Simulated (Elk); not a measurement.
# CaO: rise of the electronic dielectric function over the RPA from a long-range exchange-correlation kernel

**Wanted.** An optical design using CaO needs the electronic dielectric function in the transparent range. The random-phase approximation (RPA) omits the attraction between the excited electron and the hole it leaves. A kernel $-\alpha/q^2$ is the cheapest way to put some of it back. The question is how much such a kernel, at a chosen strength, changes the RPA values at zero frequency and at one photon energy below the absorption edge.

"Zero frequency" here means with the ions held still. The low-frequency capacitance of a CaO layer also contains the lattice polarisation, which is a separate contribution.

## From the Dyson equation to a closed form

In Hartree atomic units, the density response without the long-range Coulomb term is a matrix in the reciprocal-lattice vectors $\mathbf G,\mathbf G'$ and obeys

$$\bar\chi=\chi_0+\chi_0(\bar v+f_{xc})\bar\chi .$$

Here $\chi_0$ is the response of independent particles, and $\bar v$ is the Coulomb interaction with its $\mathbf G=0$ term removed. The macroscopic dielectric function follows from the head, the element $\mathbf G=\mathbf G'=0$:

$$\varepsilon=1-v_0\bar\chi_{00},\qquad v_0=\frac{4\pi}{q^2}.$$

Multiplying the Dyson equation from the left by $\chi_0^{-1}$ gives $(\chi_0^{-1}-\bar v-f_{xc})\bar\chi=1$. Without the kernel, the same equation defines $\bar\chi_{RPA}^{-1}=\chi_0^{-1}-\bar v$. Therefore

$$\bar\chi=\bar\chi_{RPA}+\bar\chi_{RPA}\,f_{xc}\,\bar\chi .$$

The one approximation enters now: the kernel acts on the head alone. The double sum over reciprocal-lattice vectors in the last term then has a single member,

$$\bar\chi_{00}=\bar\chi_{RPA,00}-\bar\chi_{RPA,00}\,\frac{\alpha}{q^2}\,\bar\chi_{00},$$

and division by both heads gives

$$\frac{1}{\bar\chi_{00}}=\frac{1}{\bar\chi_{RPA,00}}+\frac{\alpha}{q^2}.$$

With $x=\varepsilon_{RPA}-1$, the RPA head is $-q^2x/4\pi$. The factors $q^2$ cancel, leaving

$$\varepsilon=1+\frac{x}{1-\alpha x/4\pi},\qquad
\delta\varepsilon=\varepsilon-\varepsilon_{RPA}=\frac{(\alpha/4\pi)\,x^2}{1-\alpha x/4\pi}.$$

For a weak kernel the rise is proportional to $\alpha$ and to the square of $x$. A tenth more $\alpha$ gives about a tenth more rise; a tenth more $x$ gives about a fifth more.

## Inputs

| quantity | symbol | value | unit | origin |
| --- | --- | --- | --- | --- |
| origin of the cell | $\text{cell}$ | measured (diffraction) | – | structure |
| k-point mesh of the calculation | $\mathbf{k}$ | 12×12×12 | – | setting of the run |
| Lorentzian broadening of the spectrum | $\eta$ | 0.1 | eV | setting of the run |
| least direct gap on the mesh, scissors shift included | $E_g^{dir}$ | 5.687 | eV | computed [1] |
| scissors shift in both calculations | $\Delta$ | 0 | eV | chosen condition |
| static RPA dielectric constant with local fields | $\varepsilon_{RPA}(0)$ | 2.675 | – | computed [2] |
| photon energy below the edge | $E_b$ | 3.984 | eV | chosen condition |
| RPA ε₁ there | $\varepsilon_{RPA}(E_b)$ | 3.006 | – | computed [2] |
| static constant without local fields (independent particles) | $\varepsilon_{IP}(0)$ | 2.860 | – | computed [2] |
| strength of the kernel | $\alpha$ | 0.2 | – | chosen condition |

[1] Computed: Elk 11.2.3, DFT, mBJ, all-electron APW+lo, Dirac cores, scalar-relativistic bands, ground state.

[2] Computed: Elk 11.2.3, DFT, mBJ, all-electron APW+lo, Dirac cores, scalar-relativistic bands, linear-response TDDFT, optical limit.

The strength $\alpha$ is a choice, not a property derived for CaO.

## Working

**Zero frequency.** The RPA susceptibility is

$$x=2.675-1=1.675 .$$

The kernel term is $\alpha x=0.2\times1.675=0.3350$, and division by $4\pi$ gives $0.02666$. Hence

$$\varepsilon(0)=1+\frac{1.675}{1-0.02666}=2.721,$$

$$\delta\varepsilon=2.721-2.675=0.0460 .$$

**Below the edge.** The photon energy 3.984 eV is about seven tenths of the least direct gap. The susceptibility there is $3.006-1=2.006$, so $\alpha x=0.4012$ and $\alpha x/4\pi=0.03193$:

$$\varepsilon(E_b)=1+\frac{2.006}{0.9681}=3.072 .$$

The rise is $3.072-3.006=0.066$, larger than the static one because $x$ has grown. With absorption neglected, the refractive index is

$$n(E_b)=\sqrt{3.072}=1.753 .$$

**Is there a bound exciton?** A pole needs the denominator to vanish, which requires

$$\varepsilon_c=1+\frac{4\pi}{\alpha}=1+\frac{4\pi}{0.2}=63.8 .$$

Below the edge $\varepsilon_{RPA}$ rises steadily with energy, so its value of 3.006 at $E_b$ rules out a pole at or below that energy. Between $E_b$ and the edge, the susceptibility would have to grow about thirtyfold. An allowed three-dimensional edge, where absorption starts as a square root, leaves $\varepsilon_{RPA}$ finite and offers no such growth. This kernel therefore shifts strength to lower energy without binding a pair.

## Check against the full matrix

| quantity | this estimate | held against | unit | estimate less reference |
| --- | --- | --- | --- | --- |
| static constant, against the full matrix solution with the kernel on all reciprocal-lattice vectors | 2.721 | 2.723 (a) | – | −0.0020 (−0.1 %) |
| rise over the RPA | 0.0460 | 0.0482 (a) | – | −0.0022 (−4.6 %) |
| ε₁ below the edge | 3.072 | 3.075 (a) | – | −0.0030 (−0.1 %) |

(a) Full calculation, as in [2].

The reference uses the same bands and the same $\alpha$, but puts the kernel on all reciprocal-lattice vectors. It tests the head-only step, not the choice of $\alpha$ or the quality of the bands. The agreement in $\varepsilon$ itself is flattering, since most of that number is the RPA input. The rise is the proper test, and the closed form puts it 4.6 % too low.

The cause can be fixed in sign and bounded in size. At finite $\mathbf G$ the kernel is $-\alpha/4\pi$ times the Coulomb interaction, so it weakens the local fields by about 1.6 %. Local fields lower the static constant by $2.860-2.675=0.185$; weakening them raises it again.

To bound the effect, multiply $\bar v$ by a factor $\lambda$. The static response is then $-\bar\chi=(-\chi_0^{-1}+\lambda\bar v)^{-1}$. With $-\chi_0^{-1}$ positive, its head is a convex, falling function of $\lambda$. The gain is therefore at most 1.6 % of 0.185, or about 0.003, which the head formula enlarges by some five per cent. The miss of 0.0022 has the right sign and lies within this bound, so the omitted finite-$\mathbf G$ kernel accounts for it.

## Answer and doubt

At $\alpha=0.2$ the kernel raises the electronic dielectric function by about 0.05 at zero frequency and 0.07 at 3.984 eV, roughly two per cent in each case. For this kernel the closed form stands in for the full matrix solution at the cost of a few thousandths in $\varepsilon$.

The absolute values deserve less trust. They inherit any error of the mBJ bands, and they depend on a kernel strength that was chosen; the check above tests neither. Fitting $\alpha$ to a measured index would not separate the two, because an error of the bands would then be hidden inside the kernel.

A better prediction needs quasiparticle bands and a Bethe–Salpeter calculation, which treats the electron-hole attraction explicitly. For a design value, the index should be measured on a dry, freshly prepared crystal, since CaO hydrates readily in moist air.

## Range of validity

- **Coupling:** the head formula needs $\alpha x/4\pi$ below one. As the static value approaches one, the response becomes unstable. A stronger kernel can produce one pole in the gap, but not a series, because the steadily rising $\varepsilon_{RPA}$ crosses $\varepsilon_c$ only once. Exciton series need the Bethe–Salpeter equation.
- **Photon energy:** the real form holds where absorption is negligible. Near and above the edge, $x$ must be complex; at phonon energies, the lattice response must be added.
- **Temperature:** the electronic formula holds while thermal carriers are negligible, which the wide gap ensures at ordinary device temperatures. Heating still changes the inputs through expansion and electron-phonon coupling.
- **Doping:** free carriers add a Drude response that takes over at low frequency.
- **Size:** the formula is for bulk crystal. In films a few atomic layers thick, the long-range interaction itself changes, and a slab response must replace it.

Measured cost of this study's runs, whether or not they are used above (Elk, mBJ, LAPW, CaO, 2 atoms, k-mesh 12×12×12), all on 4 threads of Arm Neoverse V2, shared host:

| run | local-field cutoff | runs | wall time |
| --- | --- | --- | --- |
| SCF | – | 1 | 37 s |
| – | 2.2 1/bohr | 2 | 2.2 to 2.3 min each |

[Starting structures of one or more of these runs were taken from the Crystallography Open Database.]
